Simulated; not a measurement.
# Ag3SI (Pm-3m): phonons and vibrational spectra, part 2 of 2

The cell of Ag3SI (Pm-3m) is at rest. What are its phonons? After the zone centre comes a 2×2×2 q mesh on a 8×8×8 k mesh.

DFT PBEsol, scalar-relativistic, plane waves, PAW; PAW set soft_1.

So far. Step 2 (Modes at Γ): Before it was imposed, the acoustic sum rule was missed by 1.3e-4 eV/Å² and the charge sum rule by 0.0058 e. Small misses are needed for a sound result but don't prove that mesh and cutoff are converged. The lowest optical mode is imaginary, 73.1i cm⁻¹, so the energy falls along it.

## (3) The dispersion

Stability and thermal properties need the whole zone. Linear response on a 2×2×2 q mesh gives force constants as far as a supercell of that size would, and the tensors from the zone-centre run are typed in so that the long-range dipole term is interpolated apart.

Contents of input.yaml:

```yaml
crystal:
  lattice:
    - [4.8693896485, 0.0, 0.0]
    - [0.0, 4.8693896485, 0.0]
    - [0.0, 0.0, 4.8693896485]
  atoms:
    - { symbol: Ag, position: [0.5, 0.5, 0.0] }
    - { symbol: Ag, position: [0.0, 0.5, 0.5] }
    - { symbol: Ag, position: [0.5, 0.0, 0.5] }
    - { symbol: S, position: [0.5, 0.5, 0.5] }
    - { symbol: I, position: [0.0, 0.0, 0.0] }
kpoints:
  mp_grid: { grid: [8, 8, 8] }
hamiltonian:
  xc: pbesol
  pseudopotentials: { kind: paw, paw: { folder: soft_1 }, xc_functional: pbe }
scf:
  occupations: { method: fixed }
output:
  eigenvalues: true
phonons:
  method: dfpt
  qmesh: [2, 2, 2]
  temperatures: { t_max: 1000, t_step: 50 }
  qpath:
    path:
      - [[0.0, 0.0, 0.0], [0.0, 0.5, 0.0], [0.5, 0.5, 0.0], [0.0, 0.0, 0.0], [0.5, 0.5, 0.5], [0.0, 0.5, 0.0]]
      - [[0.5, 0.5, 0.5], [0.5, 0.5, 0.0]]
    npoints: 10
  non_analytic_term:
    high_frequency_dielectric_tensor: [[8.9292, 0.0, 0.0], [0.0, 8.9292, 0.0], [0.0, 0.0, 8.9292]]
    born_effective_charges:
      - { species: Ag, tensor: [[1.3068, 0.0, 0.0], [0.0, 1.3068, 0.0], [0.0, 0.0, 1.2488]] }
      - { species: Ag, tensor: [[1.2488, 0.0, 0.0], [0.0, 1.3068, 0.0], [0.0, 0.0, 1.3068]] }
      - { species: Ag, tensor: [[1.3068, 0.0, 0.0], [0.0, 1.2488, 0.0], [0.0, 0.0, 1.3068]] }
      - { species: S, tensor: [[-1.521, 0.0, 0.0], [0.0, -1.521, 0.0], [0.0, 0.0, -1.521]] }
      - { species: I, tensor: [[-2.3413, 0.0, 0.0], [0.0, -2.3413, 0.0], [0.0, 0.0, -2.3413]] }
    source: "zone-centre run at this cell"
```

On the command line:

```sh
> dft run input.yaml --threads 4 --pin off --max-ram 10240MiB --backend cpu --events-out ev --progress --plain --runs-dir out
```

Numbers of over 12 decimals in the logs are rounded to 6 here.

Output:

```text
[...]
Crystal: 5 atoms, lattice volume = 115.458 Å³
Basis set: ecut = 420 eV, 2301 PW (Γ), exchange–correlation on 72×72×72 points (8 copies of the dense FFT grid, shifted against one another)
Bands: 48, of which v1, the nominal top of the filled ones, is band 40 counted from 1 (39 counted from 0)
Symmetry: 48 space group operations
k-points: 35 of 512
[...]
SCF iter   1: F=—  HF=-30885.376150 eV  |F-HF|=—  |Δ(HF+E_count)|=         —  Δρ=3.76e-2  dr2=4.37e0  ethr=3.10e-3  ⟨swp⟩=5.0  Hψ=5621  notcnv=0  defer=184
[...]
SCF iter  12: F=-30884.137298 eV  HF=-30884.137298 eV  |F-HF|=7.28e-12  |Δ(HF+E_count)|=  3.64e-12  Δρ=4.04e-8  dr2=1.84e-12  ethr=1.00e-12  ⟨swp⟩=16.9  Hψ=11303  notcnv=0
SCF 1 converged in 12 iterations: F = -30884.137298 eV  dr2 = 1.84e-12
[...]
NSCF: frozen V_eff on 35 k-points
[...]
DFPT response loops at q = (0, 0, 0) (fractional): preconditioner auto → Resta (q_TF=auto, 2.566 Å⁻¹)  ε∞=9.2 (no band partly filled); β = 1.00, the filter's whole step (`scf.mixing.beta` (0.50) is not read by the response loops at its default; to damp them type it under 1.00, their step now; it binds the ground state too); Broyden in place of MSR1
[...]
SCF converged after 12 iterations
Free energy (F): -30884.137298 eV
[...]
Internal energy: -30884.137298 eV  (E = F + TS)
E sigma→0 (E₀):  -30884.137298 eV
Fermi energy:    10.400882 eV
[...]
--- Band table (eV; the first three rows and the last of 35) ---
  k-point 0: bands = [... 36 lower, 7.5193, 8.6674, 8.6674, 8.6674, 11.1133, 12.3462, 12.3462, 17.9404, ... 4 higher]
  k-point 1: bands = [... 36 lower, 7.5702, 8.6582, 8.7517, 8.7517, 11.5304, 12.4003, 12.6309, 17.0495, ... 4 higher]
  k-point 2: bands = [... 36 lower, 7.8501, 8.6565, 8.9324, 8.9324, 12.4403, 12.5590, 13.4395, 15.8980, ... 4 higher]
  k-point 34: bands = [... 36 lower, 7.4473, 9.3135, 9.3135, 9.3135, 15.2980, 15.2980, 15.2980, 15.7349, ... 4 higher]
--- Phonons (Γ-DFPT): 4 representative perturbations + reference (Σ response iterations 13) ---
  ASR residual: 5.128e-5 → 0.000e0 eV/Å²; symmetrization residual: 6.249e-6 eV/Å²
  ASR residual per site (eV/Å²): 5.13e-5 5.13e-5 5.13e-5 1.31e-5 4.02e-5
[...]
--- Phonons (arbitrary-q DFPT): 4 irreducible q on the 2×2×2 mesh ---
  q = [0.0000, 0.0000, 0.0000] (star 1, of the zone-centre solve; hermiticity 1.38e-6, symmetrization 7.09e-12): -73.09 -73.09 -73.09 -50.70 -50.70 -50.70 -0.00 -0.00 0.00 29.38 29.38 29.38 306.47 306.47 306.47
  q = [0.0000, 0.0000, -0.5000] (star 3, 9 solved perturbations in 975 linear systems a pass and spin channel, the states on 125 of 512 k-point pairs; hermiticity 1.82e-6, symmetrization 8.03e-12): -63.62 -63.62 -48.28 -40.71 -40.71 -24.91 -24.91 -17.55 41.47 41.47 62.95 152.97 267.92 308.45 308.45
[...]
sum rule: each row above includes the acoustic sum rule's correction from the zone centre's row sums; it moved no ω² by more than (0.36 cm⁻¹)²
  mesh force constants: q→R imaginary residual 7.62e-18; ASR residual 5.128e-5 → 0.000e0 eV/Å²; symmetrization residual 1.421e-14 eV/Å²
  interpolated dispersion: 63 rows × 15 modes
  density of states and harmonic sums: on the 14×14×14 q-mesh, interpolated from the force constants of a 2×2×2 supercell (with the dipole–dipole term of supplied tensors)
  largest difference from the sums on the solved wave vectors: F 1.06e-1 eV, S 1.67e-4 and C_V 6.22e-5 eV/K
  zero-point energy: 0.075705 eV/cell   skipped modes (ω ≤ 0): 779, of them read as no rigid motion or as one in doubt: 776 (6.422e0 modes/cell left out, lowest -73.09 cm⁻¹)   left out of the sums: 4.28e-1 of the cell's modes: C_V's classical limit lies that fraction below 3 k_B per atom; for a crystal, a wire or a layer, F and S can be off by more, and a phonons.interpolated_qmesh denser along its periods is the remedy for the sampling
```

The job ended after 6.4 min (4 threads of Arm Neoverse V2, shared host; peak memory 1.8 GiB; 25 min of CPU time).

This step gave:

| Item | Value |
| --- | --- |
| sum-rule residual before enforcement | 5.13e-5 eV/Å² |
| lowest frequency on the path | -73.09 cm⁻¹ |
| highest frequency on the path or at a solved wavevector | 312.4 cm⁻¹ |
| lowest mode on the q mesh (acoustic modes at Γ apart) | -73.09 cm⁻¹ |

Frequencies (cm⁻¹) solved at each irreducible wavevector; negative means imaginary. Frequencies by wavevector, by row:

```
q in reciprocal lattice units  star  mode 1  mode 2  mode 3  mode 4  mode 13  mode 14  mode 15
                        0 0 0     1   -73.1   -73.1   -73.1   -50.7    306.5    306.5    306.5
                     0 0 -0.5     3   -63.6   -63.6   -48.3   -40.7    267.9    308.4    308.4
                  0 -0.5 -0.5     3   -51.4   -48.2   -48.2   -39.7    252.7    252.7    305.6
               -0.5 -0.5 -0.5     1   -38.5   -38.5   -38.5   -36.9    258.9    258.9    258.9
```

Interpolated from a 2×2×2 q mesh, with the LO-TO term (at Γ the limit along the path; where Γ stands inside the path, tables give the limit on arrival). The phonon branches at the labelled points (cm⁻¹):

```
    point  branch 1  branch 2  branch 3  branch 4  branch 12  branch 13  branch 14  branch 15
        Γ       -73       -73       -66       -51         63        306        306        312
  halfway       -68       -68       -50       -48         93        295        308        308
        X       -64       -64       -48       -41        153        268        308        308
  halfway       -59       -51       -47       -41        152        260        287        307
        M       -51       -48       -48       -40        156        253        253        306
  halfway       -64       -50       -48       -48         94        288        292        307
        Γ       -73       -73       -66       -51         63        306        306        312
  halfway       -47       -47       -46       -42         98        287        287        291
        R       -38       -38       -38       -37        159        259        259        259
  halfway       -46       -45       -44       -42        152        258        286        288
        X       -64       -64       -48       -41        153        268        308        308
jump to R       -38       -38       -38       -37        159        259        259        259
  halfway       -43       -43       -39       -38        156        256        256        287
        M       -51       -48       -48       -40        156        253        253        306
```

Tetrahedra on a 14×14×14 mesh, mean over bins of 5 cm-1. Interpolated from a 2×2×2 q mesh. Table of phonon density of states by wavenumber; read off at these points:

```
wavenumber (cm⁻¹)  phonon density of states (1/cm⁻¹/cell)
              -72                                 0.00386
              -62                                  0.0525
              -52                                  0.0888
              -42                                   0.334
              -32                                  0.0532
              -22                                  0.0408
              -12                                  0.0164
                2                                  0.0145
               12                                  0.0154
               22                                  0.0376
               32                                   0.102
               38                                   0.207
               42                                  0.0979
               52                                  0.0266
               62                                  0.0382
               72                                  0.0197
               82                                  0.0177
               92                                  0.0155
              102                                  0.0181
              112                                  0.0174
              128                                  0.0232
              138                                  0.0238
              148                                  0.0454
              158                                 0.00161
              168                                       0
              178                                       0
              188                                       0
              198                                       0
              208                                       0
              218                                       0
              228                                       0
              238                                       0
              252                                 0.00401
              262                                  0.0525
              272                                  0.0422
              282                                  0.0416
              292                                  0.0476
              302                                  0.0841
              308                                   0.101
              312                                 0.00107
```

The partial phonon density of states has structure finer than the step of the table below, so its rows give means over 10 cm⁻¹, whole bins alone (the curve runs from -83.1 to 329 cm⁻¹). Peaks (cm⁻¹: height): Ag -44.2: 0.316, 101.0: 0.0476, 129.5: 0.0531, 150.3: 0.0582; I 38.8: 0.164; S 101.0: 0.0093, 259.2: 0.0503, 269.5: 0.0555, 285.1: 0.0491, 305.8: 0.0762.

Phonopy on the run's constants, 11x11x11 mesh, Gaussian sigma 2.9 cm-1. Interpolated from a 2×2×2 q mesh. Partial phonon density of states against wavenumber; means over each step; values in 1/cm⁻¹/cell:

```
wavenumber (cm⁻¹)       Ag        I        S
              -70   0.0139   1.9e-4  0.00242
              -60   0.0491   9.3e-4  0.00631
              -50    0.198  0.00270  0.00368
              -40    0.228  0.00304  0.00130
              -30   0.0641  0.00333  0.00180
              -20   0.0409  0.00243  0.00193
              -10   0.0161  0.00111  0.00125
                0  0.00453   6.1e-4   4.6e-4
               10  0.00889  0.00184  0.00121
               20   0.0153   0.0196  0.00229
               30   0.0127   0.0833  0.00254
               40   0.0133    0.123  0.00213
               50  0.00575   0.0231   9.7e-4
               60   0.0162   0.0174  0.00366
               70   0.0166   0.0113  0.00354
               80  0.00226  0.00182   4.7e-4
               90  0.00405   1.5e-4   8.2e-4
              100   0.0341  0.00230  0.00672
              110  0.00512   4.1e-4  0.00101
              120  0.00443   6.2e-5   4.9e-4
              130   0.0391   6.3e-4  0.00435
              140   0.0113   9.8e-5   6.8e-4
              150   0.0424   9.2e-5   8.2e-4
              160  0.00475   1.1e-5   9.5e-5
              170   2.8e-6        0        0
              180        0        0        0
              190        0        0        0
              200        0        0        0
              210        0        0        0
              220        0        0        0
              230        0        0        0
              240        0        0   6.3e-6
              250   1.9e-4   1.2e-4  0.00822
              260  0.00126   4.4e-4   0.0410
              270  0.00472   3.4e-4   0.0435
              280  0.00590   1.6e-4   0.0298
              290  0.00824   1.3e-4   0.0334
              300   0.0173   1.2e-4   0.0564
              310   0.0118   4.0e-5   0.0357
              320   1.3e-4        0   3.9e-4
```

Symmetry leaves 4 wavevectors to solve. The lowest mode among them, the acoustic zeros apart, lies at Γ and is imaginary, 73.1i cm⁻¹, so the energy falls along it.

## (4) Another isotope, element Ag, natural mass 107.868 amu

An isotope changes the mass and not the force constants, so no new electronic calculation is needed; the shifts show which modes move this element.

The same force constants with the mass of Ag changed from 107.868 to 108.905 u (phonopy, no LO-TO term). Both lists are sorted by frequency; levels can cross, so a row need not hold one and the same mode. Modes under 3 cm⁻¹ are left out. Isotope shifts, by row, the first 40 of 57 rows:

```
          q  rank  natural mass (cm⁻¹)  changed mass (cm⁻¹)
      0 0 0     1               -73.09                -72.8
      0 0 0     2               -73.09                -72.8
      0 0 0     3               -73.09                -72.8
      0 0 0     4                -50.7               -50.46
      0 0 0     5                -50.7               -50.46
      0 0 0     6                -50.7               -50.46
      0 0 0    10                29.38                29.34
      0 0 0    11                29.38                29.34
      0 0 0    12                29.38                29.34
      0 0 0    13                306.5                306.1
      0 0 0    14                306.5                306.1
      0 0 0    15                306.5                306.1
   0 0 -0.5     1               -63.62               -63.36
   0 0 -0.5     2               -63.62               -63.36
   0 0 -0.5     3               -48.28               -48.05
   0 0 -0.5     4               -40.71               -40.52
   0 0 -0.5     5               -40.71               -40.52
   0 0 -0.5     6               -24.91               -24.81
   0 0 -0.5     7               -24.91               -24.81
   0 0 -0.5     8               -17.55               -17.47
   0 0 -0.5     9                41.47                41.47
   0 0 -0.5    10                41.47                41.47
   0 0 -0.5    11                62.95                62.95
   0 0 -0.5    12                  153                152.2
   0 0 -0.5    13                267.9                267.9
   0 0 -0.5    14                308.4                308.1
   0 0 -0.5    15                308.4                308.1
0 -0.5 -0.5     1               -51.39                -51.2
0 -0.5 -0.5     2                -48.2               -47.98
0 -0.5 -0.5     3                -48.2               -47.98
0 -0.5 -0.5     4               -39.69                -39.5
0 -0.5 -0.5     5               -39.69                -39.5
0 -0.5 -0.5     6               -39.65               -39.46
0 -0.5 -0.5     7                 9.77                 9.72
0 -0.5 -0.5     8                 13.6                 13.6
0 -0.5 -0.5     9                 13.6                 13.6
0 -0.5 -0.5    10                33.14                33.14
0 -0.5 -0.5    11                148.1                147.4
0 -0.5 -0.5    12                155.9                155.2
0 -0.5 -0.5    13                252.7                252.7
```

A mode of this element alone would shift by -0.48 %. The highest zone-centre frequency without the field goes from 306.5 to 306.1 cm⁻¹ (-0.1 %).

## (5) Isotope substitution, element S, natural mass 32.06 amu

The same for S, from 32.06 to 33.97 u.

The same force constants with the mass of S changed from 32.060 to 33.968 u (phonopy, no LO-TO term). Both lists are sorted by frequency; levels can cross, so a row need not hold one and the same mode. Modes under 3 cm⁻¹ are left out. Isotope shifts, by row, the first 40 of 57 rows:

```
          q  rank  natural mass (cm⁻¹)  changed mass (cm⁻¹)
      0 0 0     1               -73.09               -72.74
      0 0 0     2               -73.09               -72.74
      0 0 0     3               -73.09               -72.74
      0 0 0     4                -50.7                -50.7
      0 0 0     5                -50.7                -50.7
      0 0 0     6                -50.7                -50.7
      0 0 0    10                29.38                29.36
      0 0 0    11                29.38                29.36
      0 0 0    12                29.38                29.36
      0 0 0    13                306.5                  300
      0 0 0    14                306.5                  300
      0 0 0    15                306.5                  300
   0 0 -0.5     1               -63.62               -63.35
   0 0 -0.5     2               -63.62               -63.35
   0 0 -0.5     3               -48.28               -48.28
   0 0 -0.5     4               -40.71               -40.71
   0 0 -0.5     5               -40.71               -40.71
   0 0 -0.5     6               -24.91               -24.84
   0 0 -0.5     7               -24.91               -24.84
   0 0 -0.5     8               -17.55               -17.55
   0 0 -0.5     9                41.47                41.47
   0 0 -0.5    10                41.47                41.47
   0 0 -0.5    11                62.95                62.95
   0 0 -0.5    12                  153                  153
   0 0 -0.5    13                267.9                260.3
   0 0 -0.5    14                308.4                301.9
   0 0 -0.5    15                308.4                301.9
0 -0.5 -0.5     1               -51.39                  -51
0 -0.5 -0.5     2                -48.2               -48.19
0 -0.5 -0.5     3                -48.2               -48.19
0 -0.5 -0.5     4               -39.69               -39.69
0 -0.5 -0.5     5               -39.69               -39.69
0 -0.5 -0.5     6               -39.65               -39.65
0 -0.5 -0.5     7                 9.77                 9.77
0 -0.5 -0.5     8                 13.6                13.59
0 -0.5 -0.5     9                 13.6                13.59
0 -0.5 -0.5    10                33.14                33.14
0 -0.5 -0.5    11                148.1                148.1
0 -0.5 -0.5    12                155.9                155.9
0 -0.5 -0.5    13                252.7                245.7
```

A mode of this element alone would shift by -2.85 %. The highest zone-centre frequency without the field goes from 306.5 to 300.0 cm⁻¹ (-2.1 %).

## (6) What came out

- space group (within 0.01 Å): Pm-3m
- volume per atom: 23.1 Å³
- gap on the k-mesh: 0.712 eV
- highest optical mode at the zone centre (no LO-TO term): 306 cm⁻¹
- top of the zone-centre spectrum with the field: 312 cm⁻¹
- lowest optical zone-centre mode: -73.1 cm⁻¹
- mean high-frequency dielectric constant: 8.93
- largest Born charge (third of the trace): -2.34 e
- lowest mode on the q mesh (acoustic modes at Γ apart): -73.1 cm⁻¹
- highest frequency on the path or at a solved wavevector: 312 cm⁻¹
- imaginary modes on the 2×2×2 q mesh: yes

Modes are clearly imaginary (beyond 10i cm⁻¹) at 4 of the 4 irreducible wavevectors, most at Γ (73.1i cm⁻¹), so this structure is not a minimum of the energy. Without the field, the optical modes at Γ span -73 to 306 cm⁻¹ (negative means imaginary). The highest mode in this list at Γ, 306.5 cm⁻¹, is mostly motion of S (74 % of the kinetic energy). With the macroscopic field of the longitudinal modes the top of the zone-centre spectrum lies at 312 cm⁻¹, against 306 cm⁻¹ without it. Among the real modes, the strongest infrared line is at 306 cm⁻¹. Spin-orbit coupling is left out, which can matter for the heavy elements here. The PAW files were made for PBE and serve the other functionals too. These are harmonic frequencies at zero temperature: anharmonic shifts, linewidths and thermal expansion are left out.

[Logs are printed without paths, hosts, clocks, repeated set-up lines and the standing remarks that a program may print on its own settings, such as how far it seeks lower states.]

[Hosts, paths, dates, database ids (printed as entryN), source tags and the programs' standing remarks are cut or masked in the printed files.]
